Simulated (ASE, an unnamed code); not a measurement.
**Random rock-salt alloy of YSe and YTe (64 atoms): a short ab initio trajectory**

Aim: follow random rock-salt alloy of YSe and YTe (64 atoms) for a short time with forces from DFT, then look at structure and electrons in the last frame.

Program: the unnamed code. Level of theory: Kohn-Sham DFT, PBE, PAW (set soft_2), plane waves. Results are calculated unless marked as measured.

### 1. Set-up

The cell holds 64 atoms: 32 Y, 27 Te and 5 Se. Cell: a = 12.042 Å, b = 12.042 Å, c = 12.042 Å, α = 90.0°, β = 90.0°, γ = 90.0°. It derives from YSe (rock-salt) and YTe, repeated 2×2×2. Rock-salt YSe, 2 x 2 x 2 conventional cells, 27 of 32 Se sites given to Te at random (x = 0.844), lattice by Vegard's rule (a = 6.021 Å); every coordinate displaced by a Gaussian of 0.07 Å.

As a file:

```cif
data_structure
_symmetry_space_group_name_H-M 'P 1'
_symmetry_Int_Tables_number 1
_cell_length_a 12.0422
_cell_length_b 12.0422
_cell_length_c 12.0422
_cell_angle_alpha 90.000
_cell_angle_beta 90.000
_cell_angle_gamma 90.000
_cell_volume 1746.29
loop_
_atom_site_label
_atom_site_type_symbol
_atom_site_fract_x
_atom_site_fract_y
_atom_site_fract_z
_atom_site_occupancy
Y1 Y 0.00649 0.00479 0.00892 1
Te2 Te 0.26109 0.00187 0.99098 1
Y3 Y 0.00410 0.24659 0.24958 1
Se4 Se 0.25306 0.25740 0.26147 1
Y5 Y 0.25536 0.00421 0.24267 1
Te6 Te 0.00309 0.00370 0.24841 1
Y7 Y 0.23692 0.25534 0.99792 1
Te8 Te 0.99371 0.24720 0.00124 1
Y9 Y 0.00257 0.99657 0.49115 1
Te10 Te 0.25604 0.99746 0.50749 1
Y11 Y 0.99961 0.24351 0.74751 1
Te12 Te 0.24899 0.25375 0.75594 1
Y13 Y 0.25297 0.00393 0.75532 1
Te14 Te 0.99553 0.99937 0.74882 1
Y15 Y 0.25093 0.25565 0.50172 1
Te16 Te 0.00331 0.25155 0.50337 1
Y17 Y 0.99528 0.50479 0.99612 1
Te18 Te 0.24049 0.49326 0.99972 1
Y19 Y 0.99268 0.74350 0.25416 1
Te20 Te 0.24455 0.75096 0.25018 1
Y21 Y 0.25559 0.50533 0.25807 1
Te22 Te 0.99745 0.49182 0.24780 1
Y23 Y 0.24893 0.75419 0.99209 1
Se24 Se 0.99766 0.75607 0.99285 1
Y25 Y 0.99416 0.50445 0.50208 1
Te26 Te 0.25363 0.50429 0.49945 1
Y27 Y 0.01105 0.74450 0.75241 1
Te28 Te 0.25137 0.75713 0.75076 1
Y29 Y 0.24259 0.50784 0.74615 1
Te30 Te 0.00253 0.50335 0.75514 1
Y31 Y 0.26273 0.75121 0.49056 1
Se32 Se 0.99784 0.75101 0.50238 1
Y33 Y 0.50908 0.00144 0.99171 1
Te34 Te 0.73885 0.00710 0.00206 1
Y35 Y 0.50288 0.24981 0.25473 1
Te36 Te 0.74749 0.24506 0.23621 1
Y37 Y 0.74827 0.99963 0.24736 1
Te38 Te 0.49857 0.00508 0.25165 1
Y39 Y 0.74696 0.25255 0.00691 1
Te40 Te 0.50639 0.25209 0.99933 1
Y41 Y 0.50230 0.00548 0.49870 1
Te42 Te 0.74565 0.00832 0.49796 1
Y43 Y 0.50121 0.25213 0.74747 1
Te44 Te 0.75192 0.25675 0.74847 1
Y45 Y 0.75783 0.00105 0.74211 1
Te46 Te 0.49172 0.00267 0.74335 1
Y47 Y 0.74755 0.23551 0.51178 1
Te48 Te 0.49028 0.24477 0.49560 1
Y49 Y 0.49851 0.49938 0.99781 1
Se50 Se 0.74410 0.50707 0.00091 1
Y51 Y 0.50449 0.74890 0.25679 1
Se52 Se 0.74466 0.74897 0.25392 1
Y53 Y 0.74261 0.49275 0.24589 1
Te54 Te 0.50313 0.49303 0.24508 1
Y55 Y 0.74132 0.76020 0.00232 1
Te56 Te 0.50552 0.76044 0.99895 1
Y57 Y 0.50233 0.50643 0.50669 1
Te58 Te 0.74835 0.49741 0.50661 1
Y59 Y 0.48772 0.75889 0.74419 1
Te60 Te 0.75100 0.75773 0.75565 1
Y61 Y 0.75295 0.50479 0.74240 1
Te62 Te 0.50799 0.50390 0.74790 1
Y63 Y 0.75969 0.75253 0.49402 1
Te64 Te 0.50096 0.74942 0.49654 1
```

Limits known from the start: The host structure and its lattice constant were typed by rule, without a check against the phase diagram. Only the Γ point is sampled, in a cell whose shortest periodic width is 12 Å. The levels lack spin–orbit coupling, which is large for the heavy elements here.

### 2. Dynamics started at 300 K

A Nosé–Hoover thermostat steers the temperature while disturbing the dynamics little. The time step is 2.0 fs.

File input.yaml:

```yaml
crystal:
  lattice:
    - [12.0422, 0.0, 0.0]
    - [0.0, 12.0422, 0.0]
    - [0.0, 0.0, 12.0422]
  atoms:
    - { symbol: "Y", position: [0.00649, 0.00479, 0.00892] }
    - { symbol: Te, position: [0.26109, 0.00187, 0.99098] }
    - { symbol: "Y", position: [0.0041, 0.24659, 0.24958] }
    - { symbol: Se, position: [0.25306, 0.2574, 0.26147] }
    [... 54 atom lines left out ...]
    - { symbol: "Y", position: [0.48772, 0.75889, 0.74419] }
    - { symbol: Te, position: [0.751, 0.75773, 0.75565] }
    - { symbol: "Y", position: [0.75295, 0.50479, 0.7424] }
    - { symbol: Te, position: [0.50799, 0.5039, 0.7479] }
    - { symbol: "Y", position: [0.75969, 0.75253, 0.49402] }
    - { symbol: Te, position: [0.50096, 0.74942, 0.49654] }
kpoints:
  mp_grid: { grid: [1, 1, 1] }
hamiltonian:
  xc: pbe
scf:
  occupations: { method: fermi_dirac, width: 0.025 }
output:
  forces: true
md:
  timestep: 2.0
  n_steps: 52
  ensemble: nvt_nose_hoover
  temperature: 300
  initial_velocities: maxwell_boltzmann
  seed: 3463
```

Run with:

```console
dft run input.yaml --threads 4 --pin off --max-ram 8192MiB --backend cpu --events-out ev --progress --plain --runs-dir out
```

Numbers of over 12 decimals in the logs are rounded to 6 here.

Output:

```text
Warning: md: disabling space-group detection — thermal motion breaks the input geometry's symmetry, so no spatial operation reduces the k-mesh or symmetrises the density; time reversal is kept, so that k and −k are solved as one point where they differ and the mesh holds both, and exact exchange and, on two spinor components, a DFT+U term hold to it where the run has them: [...]
Engine: dft, aarch64-unknown-linux-gnu
Pseudopotentials: kind: paw
Pseudopotential: Y, paw, valence charge 11, recommended cutoff 420 eV (normal), Y.paw
Pseudopotential: Te, paw, valence charge 16, recommended cutoff 420 eV (normal), Te.paw
Pseudopotential: Se, paw, valence charge 16, recommended cutoff 420 eV (normal), Se.paw
[... 5 lines on functional and potentials left out ...]
Crystal: 64 atoms, lattice volume = 1746.295 Å³
Basis set: ecut = 420 eV, 34049 PW (Γ), exchange–correlation on 162×162×162 points (8 copies of the dense FFT grid, shifted against one another)
Bands: 519, of which v1, the nominal top of the filled ones, is band 432 counted from 1 (431 counted from 0)
Symmetry: 1 space group operations
k-points: 1
[... 7 lines on functional and potentials left out ...]
Initial density: superposition of atomic densities (neutral atoms: chi_scale 0, normalization atom), corrected by the library's trained network
Initial wavefunctions: pseudopotential atomic-orbital guess
Functional: x = pbe(κ = 0.804, μ = 0.219515), c = pbe(β = 0.066725)
SCF iter   1: F=—  HF=-339043.326382 eV  |F-HF|=—  |Δ(HF+E_count)|=         —  Δρ=2.75e-3  dr2=4.57e-1  ethr=1.77e-3  ⟨swp⟩=6.0  Hψ=2202  notcnv=0
preconditioner: auto → Kerker (q_TF=auto, 2.426 Å⁻¹)  [metal: Δε(μ)=0.026 eV  Ē_g=7.239 eV  σ=0.025 eV  W_gap=0.25  n_scr=436 (ndim 8)  ℏωp=15.1 eV  f_vac=0.000  D(μ)=85.32/eV (n_scr^D=750)]
SCF iter   2: F=—  HF=-339043.299008 eV  |F-HF|=—  |Δ(HF+E_count)|=   2.74e-2  Δρ=1.54e-3  dr2=1.18e-1  ethr=5.29e-5  ⟨swp⟩=3.0  Hψ=655  notcnv=0  defer=28
SCF iter   3: F=—  HF=-339043.293617 eV  |F-HF|=—  |Δ(HF+E_count)|=   5.39e-3  Δρ=3.82e-4  dr2=9.05e-3  ethr=1.36e-5  ⟨swp⟩=2.0  Hψ=541  notcnv=0  defer=28
SCF iter   4: F=—  HF=-339043.293206 eV  |F-HF|=—  |Δ(HF+E_count)|=   4.11e-4  Δρ=1.21e-4  dr2=1.47e-3  ethr=1.05e-6  ⟨swp⟩=2.0  Hψ=604  notcnv=0  defer=28
SCF iter   5: F=—  HF=-339043.293085 eV  |F-HF|=—  |Δ(HF+E_count)|=   1.21e-4  Δρ=5.70e-5  dr2=3.46e-4  ethr=1.70e-7  ⟨swp⟩=2.0  Hψ=929  notcnv=0  defer=28
SCF iter   6: F=—  HF=-339043.293055 eV  |F-HF|=—  |Δ(HF+E_count)|=   3.02e-5  Δρ=2.73e-5  dr2=4.62e-5  ethr=4.00e-8  ⟨swp⟩=2.0  Hψ=933  notcnv=0  defer=28
SCF iter   7: F=—  HF=-339043.296506 eV  |F-HF|=—  |Δ(HF+E_count)|=   3.45e-3  Δρ=1.29e-5  dr2=9.48e-6  ethr=5.35e-9  ⟨swp⟩=2.0  Hψ=953  notcnv=0  defer=28
SCF iter   8: F=—  HF=-339043.296505 eV  |F-HF|=—  |Δ(HF+E_count)|=   6.19e-7  Δρ=4.47e-6  dr2=1.10e-6  ethr=1.10e-9  ⟨swp⟩=2.0  Hψ=921  notcnv=0  defer=28
SCF iter   9: F=—  HF=-339043.296505 eV  |F-HF|=—  |Δ(HF+E_count)|=   1.23e-8  Δρ=1.51e-6  dr2=1.41e-7  ethr=1.27e-10  ⟨swp⟩=2.0  Hψ=933  notcnv=0  defer=28
SCF iter  10: F=-339043.296505 eV  HF=-339043.296505 eV  |F-HF|=1.21e-8  |Δ(HF+E_count)|=   2.04e-9  Δρ=5.69e-7  dr2=1.79e-8  ethr=7.41e-12  ⟨swp⟩=5.0  Hψ=1485  notcnv=0
SCF 1 converged in 10 iterations: F = -339043.296505 eV  dr2 = 1.79e-8
  greatest PAW one-centre occupation: 1.000 electrons in one spin orbital (limit 2), on the Se atom at site 51 (counted from 0), in its partial waves of l = 2
md step     0: t =     0.00 fs  T =   300.0 K  F+E_penalty+E_count = -339043.29650512 eV  E_kin = 2.443014 eV  conserved = -339040.85349114 eV  (10 SCF iters)
[...]
md step     1: t =     2.00 fs  T =   304.6 K  F+E_penalty+E_count = -339043.33394519 eV  E_kin = 2.480398 eV  conserved = -339040.85354313 eV  (8 SCF iters)
[...]
md step     2: t =     4.00 fs  T =   310.8 K  F+E_penalty+E_count = -339043.38482540 eV  E_kin = 2.531171 eV  conserved = -339040.85361505 eV  (8 SCF iters)
md step     3: t =     6.00 fs  T =   318.6 K  F+E_penalty+E_count = -339043.44802242 eV  E_kin = 2.594167 eV  conserved = -339040.85370305 eV  (8 SCF iters)
md step     4: t =     8.00 fs  T =   327.6 K  F+E_penalty+E_count = -339043.52215944 eV  E_kin = 2.667955 eV  conserved = -339040.85380486 eV  (8 SCF iters)
md step     5: t =    10.00 fs  T =   337.8 K  F+E_penalty+E_count = -339043.60564733 eV  E_kin = 2.750877 eV  conserved = -339040.85391534 eV  (3 SCF iters)
md step     6: t =    12.00 fs  T =   348.9 K  F+E_penalty+E_count = -339043.69673099 eV  E_kin = 2.841090 eV  conserved = -339040.85403050 eV  (3 SCF iters)
md step     7: t =    14.00 fs  T =   360.6 K  F+E_penalty+E_count = -339043.79353912 eV  E_kin = 2.936619 eV  conserved = -339040.85414921 eV  (3 SCF iters)
md step     8: t =    16.00 fs  T =   372.7 K  F+E_penalty+E_count = -339043.89413563 eV  E_kin = 3.035409 eV  conserved = -339040.85426996 eV  (3 SCF iters)
md step     9: t =    18.00 fs  T =   385.0 K  F+E_penalty+E_count = -339043.99657160 eV  E_kin = 3.135376 eV  conserved = -339040.85438973 eV  (3 SCF iters)
md step    10: t =    20.00 fs  T =   397.2 K  F+E_penalty+E_count = -339044.09893626 eV  E_kin = 3.234470 eV  conserved = -339040.85450448 eV  (9 SCF iters)
md step    11: t =    22.00 fs  T =   409.0 K  F+E_penalty+E_count = -339044.19940519 eV  E_kin = 3.330714 eV  conserved = -339040.85461096 eV  (3 SCF iters)
md step    12: t =    24.00 fs  T =   420.3 K  F+E_penalty+E_count = -339044.29628417 eV  E_kin = 3.422258 eV  conserved = -339040.85470807 eV  (3 SCF iters)
md step    13: t =    26.00 fs  T =   430.7 K  F+E_penalty+E_count = -339044.38804682 eV  E_kin = 3.507422 eV  conserved = -339040.85479423 eV  (3 SCF iters)
md step    14: t =    28.00 fs  T =   440.2 K  F+E_penalty+E_count = -339044.47336404 eV  E_kin = 3.584733 eV  conserved = -339040.85486549 eV  (3 SCF iters)
md step    15: t =    30.00 fs  T =   448.6 K  F+E_penalty+E_count = -339044.55112533 eV  E_kin = 3.652943 eV  conserved = -339040.85492236 eV  (3 SCF iters)
md step    16: t =    32.00 fs  T =   455.7 K  F+E_penalty+E_count = -339044.62045220 eV  E_kin = 3.711055 eV  conserved = -339040.85496690 eV  (3 SCF iters)
md step    17: t =    34.00 fs  T =   461.5 K  F+E_penalty+E_count = -339044.68070488 eV  E_kin = 3.758336 eV  conserved = -339040.85499692 eV  (3 SCF iters)
md step    18: t =    36.00 fs  T =   465.9 K  F+E_penalty+E_count = -339044.73148372 eV  E_kin = 3.794321 eV  conserved = -339040.85501162 eV  (3 SCF iters)
md step    19: t =    38.00 fs  T =   468.9 K  F+E_penalty+E_count = -339044.77262556 eV  E_kin = 3.818808 eV  conserved = -339040.85501246 eV  (3 SCF iters)
md step    20: t =    40.00 fs  T =   470.5 K  F+E_penalty+E_count = -339044.80419532 eV  E_kin = 3.831856 eV  conserved = -339040.85500196 eV  (9 SCF iters)
md step    21: t =    42.00 fs  T =   470.8 K  F+E_penalty+E_count = -339044.82647319 eV  E_kin = 3.833777 eV  conserved = -339040.85498102 eV  (3 SCF iters)
md step    22: t =    44.00 fs  T =   469.7 K  F+E_penalty+E_count = -339044.83993750 eV  E_kin = 3.825116 eV  conserved = -339040.85494975 eV  (3 SCF iters)
md step    23: t =    46.00 fs  T =   467.5 K  F+E_penalty+E_count = -339044.84524477 eV  E_kin = 3.806626 eV  conserved = -339040.85490969 eV  (4 SCF iters)
[...]
md step    45: t =    90.00 fs  T =   391.8 K  F+E_penalty+E_count = -339044.84500220 eV  E_kin = 3.190745 eV  conserved = -339040.85452850 eV  (3 SCF iters)
md step    46: t =    92.00 fs  T =   394.1 K  F+E_penalty+E_count = -339044.88607448 eV  E_kin = 3.209134 eV  conserved = -339040.85458572 eV  (3 SCF iters)
md step    47: t =    94.00 fs  T =   396.6 K  F+E_penalty+E_count = -339044.92865304 eV  E_kin = 3.229546 eV  conserved = -339040.85464332 eV  (3 SCF iters)
md step    48: t =    96.00 fs  T =   399.2 K  F+E_penalty+E_count = -339044.97204215 eV  E_kin = 3.251231 eV  conserved = -339040.85469872 eV  (3 SCF iters)
md step    49: t =    98.00 fs  T =   402.0 K  F+E_penalty+E_count = -339045.01557090 eV  E_kin = 3.273464 eV  conserved = -339040.85474818 eV  (3 SCF iters)
md step    50: t =   100.00 fs  T =   404.7 K  F+E_penalty+E_count = -339045.05860478 eV  E_kin = 3.295548 eV  conserved = -339040.85479554 eV  (9 SCF iters)
md step    51: t =   102.00 fs  T =   407.3 K  F+E_penalty+E_count = -339045.10055487 eV  E_kin = 3.316836 eV  conserved = -339040.85484098 eV  (3 SCF iters)
[...]
md step    52: t =   104.00 fs  T =   409.7 K  F+E_penalty+E_count = -339045.14088594 eV  E_kin = 3.336739 eV  conserved = -339040.85488291 eV  (9 SCF iters)
NSCF: frozen V_eff on 1 k-points
the band table was solved once a step of the walk had ended and its energy, with any forces and stress, was formed, with the checks that follow a solve (1554 applications of the Hamiltonian). They found nothing against the state; the energy, forces and stress were not computed again (output.eigenvalues in the input reference)
SCF converged after 9 iterations
Free energy (F): -339045.140886 eV
Harris-Foulkes:  -339045.140886 eV  (|F-HF|=2.07e-8)
Internal energy: -339045.053926 eV  (E = F + TS)
E sigma→0 (E₀):  -339045.097406 eV
Entropy (-TS):   -0.086960 eV (-1.359 meV/atom)
Fermi energy:    12.932813 eV
--- Per-component energies (eV) ---
  E_band       = -10876.431458
  E_kinetic    = 15373.111453
  E_local      = -61939.440127  (includes V_loc(G=0)·N_el)
  E_nonlocal   = -9744.351195
  E_hartree    = 33059.614950
  E_xc         = -9496.440735
  E_vxc        = -9776.163760  (∫ρ·V_xc dr)
  E_paw        = -225880.092310  (= ΣΔE_a)
  E_vpaw       = -10908.812687  (= ΣTr[D̂ρ^β])
  E_aug_tail   = -0.007974  (compensation charges beyond the density's cutoff)
  E_ewald      = -80417.447989
  E_smearing   = -0.086960  (= −TS)
  E_closure    = -0.000000  (closes the sum)
  Σ components = -339045.140886   (vs F -339045.140886, Δ=0.00e0)
--- Forces (eV/Å), atoms counted from 1 ---
  atom   1  Y      0.38515632     0.10009963     0.67059168
  atom   2  Te     0.53437686     0.43014237    -0.97274585
  atom   3  Y     -0.15439086     0.26075731     0.31705079
  atom   4  Se     0.00227532     0.30764728     1.11769330
  atom   5  Y      0.88636450     0.02431358    -0.58485122
  atom   6  Te     0.50552215     0.82336760    -0.46219786
  atom   7  Y     -0.33810226     0.20702614    -1.00714542
  atom   8  Te     0.34801684    -0.06878165    -0.25417076
  atom   9  Y      0.22777982    -0.00067186     0.43999586
  atom  10  Te     0.01722686    -0.50513024     0.63197324
  atom  11  Y     -0.46682555    -0.69682454    -0.23239119
  atom  12  Te     0.19949370    -0.27632823     0.34335126
  atom  13  Y      0.40850987    -0.28170904     0.27477171
  atom  14  Te    -0.33831708     0.36982986    -0.02684791
[...]
atom  63  Y      0.52374985     0.09930154    -0.07193116
  atom  64  Te    -0.82917990    -0.16075622    -0.28079213
  max |Σ_I F_I| component: 3.34e-5 eV/Å
--- Band table (eV) ---
  k-point 0: bands = ["-36.5822", "-36.5729", "-36.5699", "-36.5679", [... 503 levels ...], "14.3828", "14.3972", "14.4147", "14.4417", "14.4496", "14.4599", "14.4796", "14.4851", "14.5003", "14.5030", "14.5183", "14.5250"]
--- MD trajectory: 52 steps, t = 0.0 → 104.0 fs ---
  final state: T = 409.7 K   F+E_penalty+E_count = -339045.14088594 eV   E_kin = 3.336739 eV
  conserved energy: peak-to-peak 1.521e-3 eV (2.377e-5 eV/atom) over 104.0 fs
```

The job ended after 14 min (4 threads of Arm Neoverse V2, shared host; peak memory 2.8 GiB; 54 min of CPU time).

The program notes that it switched symmetry off.

The trajectory, sampled:

```
time (fs)  T (K)  potential (meV/atom)  conserved (meV/atom)
      0.0    300                   0.0                  0.00
      6.0    319                  -2.4                  0.00
     14.0    361                  -7.8                 -0.01
     20.0    397                 -12.5                 -0.02
     28.0    440                 -18.4                 -0.02
     34.0    462                 -21.6                 -0.02
     42.0    471                 -23.9                 -0.02
     48.0    464                 -24.2                 -0.02
     56.0    443                 -23.2                 -0.02
     62.0    423                 -22.1                 -0.01
     70.0    400                 -21.2                 -0.01
     76.0    390                 -21.2                 -0.01
     84.0    387                 -22.5                 -0.01
     90.0    392                 -24.2                 -0.02
     98.0    402                 -26.9                 -0.02
    104.0    410                 -28.8                 -0.02
```

Mean square displacement from the first frame to the last: Y 0.090 Å², Te 0.047 Å², Se 0.042 Å².

The mean square displacement by time lag:

```
time lag (fs)  Se (Å²)  Te (Å²)   Y (Å²)
          2.0   5.1e-5   2.9e-5   4.8e-5
          4.0   2.0e-4   1.2e-4   1.9e-4
          6.0   4.5e-4   2.6e-4   4.4e-4
          8.0   7.9e-4   4.6e-4   7.8e-4
         10.0  0.00122   7.3e-4  0.00122
         12.0  0.00173  0.00105  0.00176
         14.0  0.00232  0.00142  0.00239
         16.0  0.00298  0.00186  0.00313
         18.0  0.00371  0.00235  0.00397
         20.0  0.00449  0.00290  0.00490
         22.0  0.00533  0.00351  0.00593
         24.0  0.00622  0.00417  0.00705
         26.0  0.00715  0.00488  0.00827
         28.0  0.00811  0.00565  0.00958
         30.0  0.00910  0.00646   0.0110
         32.0   0.0101  0.00733   0.0125
         34.0   0.0112  0.00824   0.0140
         36.0   0.0122  0.00919   0.0157
         38.0   0.0133   0.0102   0.0174
         40.0   0.0143   0.0112   0.0193
         42.0   0.0154   0.0123   0.0211
         44.0   0.0164   0.0134   0.0231
         46.0   0.0174   0.0145   0.0251
         48.0   0.0185   0.0157   0.0272
         52.0   0.0205   0.0181   0.0315
```

Over the second half of 104 fs the temperature averages 407 K, falling from about 439 to 403 K (means over the first and last quarter of that half). The conserved energy stays within 0.024 meV/atom, peak to peak. From first frame to last Y has the largest mean square displacement, 0.090 Å² at the end; the farthest move is 0.63 Å. The mean temperature of 407 K lies well off the 300 K of the input, so the thermostat hasn't yet brought the run to equilibrium. The run spans 0.10 ps, too short for its means to be equilibrium values.

### 3. Distances and neighbours late in the run

The g(r) is a mean over the second half; what follows it is taken at the last frame.

Density 6.36 g/cm³, 27.29 Å³ an atom.

Mean of 15 frames. g(r), total and by pair (bins of 0.2 Å):

```
r (Å)  total   Y-Y  Y-Te  Y-Se  Te-Te  Te-Se  Se-Se
 2.60   0.05  0.00  0.00  0.66   0.00   0.00   0.00
 2.80   1.15  0.00  1.13  8.60   0.00   0.00   0.00
 3.00   4.54  0.00  9.79  5.26   0.00   0.00   0.00
 3.20   1.37  0.00  3.04  1.07   0.00   0.00   0.00
 3.40   0.08  0.00  0.18  0.00   0.00   0.00   0.00
 3.60   0.03  0.14  0.00  0.00   0.00   0.00   0.00
 3.80   0.12  0.48  0.00  0.00   0.00   0.00   0.00
 4.00   0.95  2.09  0.00  0.00   1.40   2.19   5.52
 4.20   3.39  6.16  0.00  0.00   7.37   7.78   4.57
 4.40   2.32  4.34  0.00  0.00   5.37   4.01   2.88
 4.60   0.36  1.13  0.00  0.03   0.15   0.80   0.00
 4.80   0.06  0.09  0.06  0.18   0.00   0.03   0.00
 5.00   0.70  0.00  1.38  1.54   0.00   0.00   0.00
 5.20   1.59  0.00  3.27  2.69   0.00   0.00   0.00
 5.40   0.83  0.04  1.59  1.87   0.00   0.00   0.00
 5.60   0.09  0.15  0.10  0.10   0.00   0.00   0.00
 5.80   0.22  0.47  0.00  0.00   0.34   0.56   0.98
 6.00   1.13  2.08  0.00  0.00   2.54   2.30   1.03
 6.20   0.37  0.65  0.04  0.13   0.70   0.78   1.06
 6.40   0.41  0.15  0.72  0.85   0.00   0.05   0.00
 6.60   2.07  0.06  4.08  4.21   0.00   0.00   0.00
 6.80   2.56  0.06  5.21  4.53   0.00   0.00   0.00
 7.00   0.82  0.38  1.33  1.62   0.07   0.38   0.00
 7.20   1.37  2.52  0.12  0.16   2.54   3.06   3.82
 7.40   2.42  4.54  0.01  0.01   5.44   4.41   3.43
 7.60   0.86  1.87  0.00  0.00   1.49   1.86   0.44
 7.80   0.06  0.20  0.00  0.00   0.00   0.13   0.56
```

Bonds by pair of elements; cutoffs follow the first minimum of g(r), held within bounds set by covalent radii, and pairs that aren't listed don't count as bonded:

```
pair A-B  cutoff (Å)  bonds  mean length (Å)  spread (Å)  shortest (Å)  B about A  A about B
    Y-Te        3.84    162             3.05       0.116          2.83       5.06          6
    Y-Se        3.63     30             2.86       0.121          2.63      0.938          6
```

How many atoms have how many bonded neighbours:

```
element  mean   6
     Se     6   5
     Te     6  27
      Y     6  32
```

Bond angles (no mean is given where the spread exceeds 20°):

```
  angle  count  mean (°)  spread (°)
 Y-Te-Y    405         -           -
Te-Y-Te    340         -           -
Se-Y-Te    130         -           -
 Y-Se-Y     75         -           -
Se-Y-Se     10         -           -
```

First main peaks of g(r), for some of the pairs, lie near 4.23 Å (Y-Y), 3.02 Å (Y-Te), 2.85 Å (Y-Se), 4.28 Å (Te-Te) and 4.17 Å (Te-Se). By these cutoffs all Se atoms have 6, all Te atoms have 6 and all Y atoms have 6 bonded neighbours.

[end of part 1 of 2]

[Logs are printed without paths, hosts, clocks, repeated set-up lines and the standing remarks that a program may print on its own settings, such as how far it seeks lower states.]

[Hosts, paths, dates, database ids (printed as entryN), source tags and the programs' standing remarks are cut or masked in the printed files.]
